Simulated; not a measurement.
# The gap of SrZrO3 (P4mm): a ladder of methods and an error budget, part 3 of 3

Wanted: the gap of SrZrO3 (P4mm) by functionals, hybrids and G0W0, carried to the basis limit, with what remains uncertain.

Density functionals, hybrids, G0W0, plane waves, PAW. Known limits of the many-body steps: not at the basis limit; no spin-orbit coupling; coarse k mesh.

So far. Step 9 (G0W0, 4×4×4 mesh, 590 empty bands, screening to 230 eV …): Against the run with 4×4×4 mesh, 274 empty bands, screening to 138 eV, PAW set soft_1 files, the gap moves by +0.09 eV. Step 10 (G0W0@HSE06, 4×4×4 mesh, 274 empty bands, screening to …): Against the run with 4×4×4 mesh, 274 empty bands, screening to 138 eV, PAW set soft_1 files on LDA, the gap moves by +0.52 eV, while the start moved by +1.62 eV.

In doubt: masses and optical values from hybrid runs of this build are listed as unsure (steps 10, 13), which bears on the screening that GW takes from such a start.

### Step 11. G0W0@LDA, 4×4×4 mesh, 274 empty bands, screening to 138 eV, plasmon pole, PAW set soft_1 files

A plasmon pole stands in for the full frequency dependence of the screening; this run shows what that costs in accuracy.

This step: G0W0 on LDA, plane waves, PAW; PAW set soft_1.

Input file input.yaml:

```yaml
crystal:
  lattice:
    - [4.176861, 0.0, 0.0]
    - [0.0, 4.176861, 0.0]
    - [0.0, 0.0, 4.274988]
  atoms:
    - { symbol: Sr, position: [0.5, 0.5, 0.558984] }
    - { symbol: Zr, position: [0.0, 0.0, 0.004599] }
    - { symbol: O, position: [0.0, 0.0, 0.479002] }
    - { symbol: O, position: [0.5, 0.0, 0.950708] }
    - { symbol: O, position: [0.0, 0.5, 0.950708] }
kpoints:
  mp_grid: { grid: [4, 4, 4] }
hamiltonian:
  xc: lda
  pseudopotentials: { kind: paw, paw: { folder: soft_1 }, xc_functional: pbe }
scf:
  occupations: { method: fixed }
gw:
  n_empty_bands: 274
  ecut_chi: 138
  qp_bands: [v2, c2]
  qp_kpoints: band_edges
  screening: { model: godby_needs }
```

On the command line:

```bash
$ dft run input.yaml --threads 3 --pin off --max-ram 92160MiB --backend cuda --events-out ev --progress --plain --runs-dir out --devices 1 --max-vram 13GiB
```

Numbers of over 12 decimals in the logs are rounded to 6 here.

What it wrote:

```text
GPUs: using 1 of 1 available (devices: 1).
[...]
GPU FFT provider: cuFFT
GPU libraries: cuBLAS 13.8.2, cuFFT 12.4.0, cuSOLVER 12.3.4
Crystal: 5 atoms, lattice volume = 74.582 Å³
Basis set: ecut = 420 eV, 1407 PW (Γ)
Bands: 25, of which v1, the nominal top of the filled ones, is band 20 counted from 1 (19 counted from 0)
Symmetry: 8 space group operations
[...]
k-points: 18 of 64 (time reversal used)
[...]
1    22     12.6859   -11.2853    -4.8253   -17.5311  0.8164    14.1167    14.1064  root
[...]
17    19      7.9710   -25.3463     4.4129   -20.4852  0.7680     7.5215     7.5228  root
    17    20      7.9710   -25.3463     4.4129   -20.4852  0.7680     7.5215     7.5228  root
    17    21     14.0868    -8.1417    -4.5579   -14.0400  0.8344    15.4367    15.4272  root
    17    22     14.0868    -8.1417    -4.5579   -14.0400  0.8344    15.4367    15.4272  root
[key lines of the parts left out:]
SCF converged after 8 iterations
Free energy (F): -9196.697716 eV
Fermi energy:    7.982274 eV
```

The job ended after 27 s (1 × NVIDIA H100 80GB HBM3 (shared by 6 runs) with 3 threads of AMD EPYC 7R13 (Zen 3), shared host; peak memory 1.6 GiB; 37 s of CPU time).

This step gave:

```yaml
bands_summed: 294
plasmon_pole_fit_frequency: 27.19 eV
rpa_eps_infinity_on_this_mesh_eigenvalues: 4.396, 4.405, 4.405
plane_waves_in_the_screening_matrix: 257
g0w0_gap_on_the_mesh: 4.962 eV
k_of_the_valence_top: 0, -0.5, -0.5
k_of_the_conduction_bottom: 0, 0, 0
starting_gap_on_the_mesh: 3.220 eV
least_direct_g0w0_gap_on_the_computed_points: 5.356 eV
```

Against the run with 4×4×4 mesh, 274 empty bands, screening to 138 eV, PAW set soft_1 files, the gap moves by −0.02 eV.

### Step 12. G0W0@LDA, 4×4×4 mesh, 274 empty bands, screening to 138 eV, hard PAW files

Other atomic data (hard PAW) test the pseudisation: the cutoff goes from 420 to 930 eV, with the same valence electrons.

This step: G0W0 on LDA, plane waves, PAW.

input.yaml, as its differences from that of step 11:

```diff
@@ -15,3 +15,3 @@
   xc: lda
-  pseudopotentials: { kind: paw, paw: { folder: soft_1 }, xc_functional: pbe }
+  pseudopotentials: { kind: paw, source: dft }
 scf:
@@ -23,2 +23,2 @@
   qp_kpoints: band_edges
-  screening: { model: godby_needs }
+  screening: { model: contour_deformation }
```

What it wrote:

```text
GPUs: using 1 of 1 available (devices: 1).
[...]
GPU FFT provider: cuFFT
GPU libraries: cuBLAS 13.8.2, cuFFT 12.4.0, cuSOLVER 12.3.4
Crystal: 5 atoms, lattice volume = 74.582 Å³
Basis set: ecut = 930 eV, 4817 PW (Γ)
Bands: 25, of which v1, the nominal top of the filled ones, is band 20 counted from 1 (19 counted from 0)
Symmetry: 8 space group operations
[...]
k-points: 18 of 64 (time reversal used)
[...]
1    22     12.6741   -11.2882    -4.9363   -17.5353  0.7882    14.0073    13.9849  root
[...]
17    19      7.9625   -25.3460     4.3173   -20.4862  0.7411     7.4158     7.4200  root
    17    20      7.9625   -25.3460     4.3173   -20.4862  0.7411     7.4158     7.4200  root
    17    21     14.0765    -8.1269    -4.6118   -14.0240  0.8107    15.3823    15.3618  root
    17    22     14.0765    -8.1269    -4.6118   -14.0240  0.8107    15.3823    15.3618  root
[key lines of the parts left out:]
SCF converged after 8 iterations
Free energy (F): -9197.819556 eV
Fermi energy:    7.974179 eV
```

Run time: 45 s. Hardware: 1 × NVIDIA H100 80GB HBM3 (shared by 6 runs) with 3 threads; peak memory 1.8 GiB; 72 s of CPU time.

Numbers from this step:

- bands summed: 294
- RPA ε∞ on this mesh (eigenvalues): 4.398, 4.407, 4.407
- plane waves in the screening matrix: 257
- G0W0 gap on the mesh: 4.995 eV
- k of the valence top: 0, -0.5, -0.5
- k of the conduction bottom: 0, 0, 0
- starting gap on the mesh: 3.212 eV
- least direct G0W0 gap on the computed points: 5.394 eV

Against the run with 4×4×4 mesh, 274 empty bands, screening to 138 eV, PAW set soft_1 files, the gap moves by +0.011 eV.

### Step 13. G0W0@PBE0, 4×4×4 mesh, 274 empty bands, screening to 138 eV, PAW set soft_1 files

This step: G0W0 on PBE0, plane waves, PAW; PAW set soft_1.

input.yaml, as its differences from that of step 12:

```diff
@@ -14,4 +14,4 @@
 hamiltonian:
-  xc: lda
-  pseudopotentials: { kind: paw, source: dft }
+  xc: pbe0
+  pseudopotentials: { kind: paw, paw: { folder: soft_1 } }
 scf:
```

What it wrote:

```text
GPUs: using 1 of 1 available (devices: 1).
[...]
GPU FFT provider: cuFFT
GPU libraries: cuBLAS 13.8.2, cuFFT 12.4.0, cuSOLVER 12.3.4
Crystal: 5 atoms, lattice volume = 74.582 Å³
Basis set: ecut = 420 eV, 1407 PW (Γ)
Bands: 25, of which v1, the nominal top of the filled ones, is band 20 counted from 1 (19 counted from 0)
Symmetry: 8 space group operations
[...]
k-points: 18 of 64 (time reversal used)
[...]
1    21     12.7114    -9.4038    -4.4817   -14.2733  0.8452    13.1001    13.0992  root
     1    22     14.0894   -10.7217    -4.4312   -15.6368  0.8328    14.5749    14.5732  root
[...]
17    19      6.9449   -25.4749     3.8430   -21.8642  0.7916     7.1767     7.1772  root
    17    20      6.9449   -25.4749     3.8430   -21.8642  0.7916     7.1767     7.1772  root
    17    21     15.5531    -7.5710    -4.0320   -12.0283  0.8537    15.9796    15.9785  root
    17    22     15.5531    -7.5710    -4.0320   -12.0283  0.8537    15.9796    15.9785  root
[key lines of the parts left out:]
Free energy (F): -9443.494181 eV
Fermi energy:    6.956323 eV
```

The job ended after 70 s (1 × NVIDIA H100 80GB HBM3 (shared by 6 runs) with 3 threads; peak memory 1.7 GiB).

Numbers from this step:

```
bands summed                                 : 294
RPA ε∞ on this mesh (eigenvalues)            : 3.266, 3.269, 3.269
plane waves in the screening matrix          : 257
G0W0 gap on the mesh                         : 5.740 eV
k of the valence top                         : 0, -0.5, -0.5
k of the conduction bottom                   : 0, 0, 0
starting gap on the mesh                     : 5.596 eV
least direct G0W0 gap on the computed points : 6.199 eV
```

Against the run with 4×4×4 mesh, 274 empty bands, screening to 138 eV, PAW set soft_1 files on HSE06, the gap moves by +0.24 eV, while the start moved by +0.76 eV.

### Step 14. The ladder

Times are wall times on 1 × NVIDIA H100 80GB HBM3 (shared by 6 runs) with 3 threads of AMD EPYC 7R13 (Zen 3), shared host, good to a factor of about two. G0W0 rows are gaps on the mesh, lowered by the amount that the mesh misses the start's edges, a rough step that assumes the same correction there.

| level | gap (eV) | least direct gap (eV) | time |
| --- | --- | --- | --- |
| LDA | 3.22 | 3.59 | 9.6 s |
| LDA+SOC | 3.22 | 3.58 | 15 s |
| HSE06 | 4.84 | 5.31 | 22 s |
| PBE0 | 5.60 | 6.06 | 27 s |
| G0W0@LDA (97 empty bands) | 4.96 | - | 18 s |
| G0W0@LDA (274 empty bands) | 4.98 | - | 29 s |
| G0W0@LDA (590 empty bands) | 5.07 | - | 57 s |
| G0W0@HSE06 (274 empty bands) | 5.50 | - | 58 s |
| G0W0@LDA (274 empty bands, plasmon pole) | 4.96 | - | 27 s |
| G0W0@LDA (274 empty bands, hard PAW) | 5.00 | - | 45 s |
| G0W0@PBE0 (274 empty bands) | 5.74 | - | 70 s |

### Step 15. Adding up the best estimate

| term | eV | running total (eV) |
| --- | --- | --- |
| G0W0 on the mesh, top rung | 5.071 | 5.071 |
| to the limit, by a line in one over the bands through the two top rungs | +0.081 | 5.152 |
| spin-orbit change, from LDA | −0.001 | 5.152 |

Changes that are not added in, each against a run with equal bands and cutoff:

| change | eV |
| --- | --- |
| start HSE06 | +0.52 |
| plasmon pole in place of full frequency | −0.02 |
| hard PAW files | +0.01 |
| start PBE0 | +0.76 |

### Step 16. Results

```yaml
lda_gap: 3.22 eV, indirect
hse06: 4.84 eV
pbe0: 5.60 eV
g0w0_top_rung_on_the_mesh: 5.07 eV
best_estimate_g0w0_lda_with_spin_orbit_change: 5.15 eV
gw_settings_of_the_top_rung: 4×4×4 mesh, 590 empty bands, screening to 230 eV, PAW set soft_1 files
known_limits: one-shot GW, static lattice; one k mesh, untested; coarse k mesh
```

The best estimate for G0W0@LDA is 5.15 eV, indirect by LDA+SOC, against 3.22 eV at the start (both with spin-orbit coupling). The pair of rungs below gives a limit −0.15 eV away. Of the changes left open the largest, +0.76 eV, comes from starting at PBE0. Among the functionals HSE06 comes nearest: −0.32 eV from the estimate. That ranking leans on the start chosen for G0W0. The RPA ε∞ on the GW mesh averages 4.4 against 4.5 from perturbation theory, which takes a denser mesh of its own and holds the xc response as well. All runs took 6.9 min, 73 % of it in G0W0. The 4×4×4 mesh is coarse for this cell (its supercell is 17 Å along the shortest edge). The RPA ε∞ on it, from the LDA start, is 4.38 and 4.39; such meshes misread the long-range screening, most where the gap is narrow.

[Paths, hosts, dates, memory and timing lines, banners, echoed tables and standing remarks are left out of the program output.]

[Logs are printed without paths, hosts, clocks, repeated set-up lines and the standing remarks that a program may print on its own settings, such as how far it seeks lower states.]

[Runs of the session that timed out or met a known fault of the program may be left out.]

[Cells called generated may have been cut or substituted from an entry of the Crystallography Open Database or the Materials Project.]

[Hosts, paths, dates, database ids (printed as entryN), source tags and the programs' standing remarks are cut or masked in the printed files.]
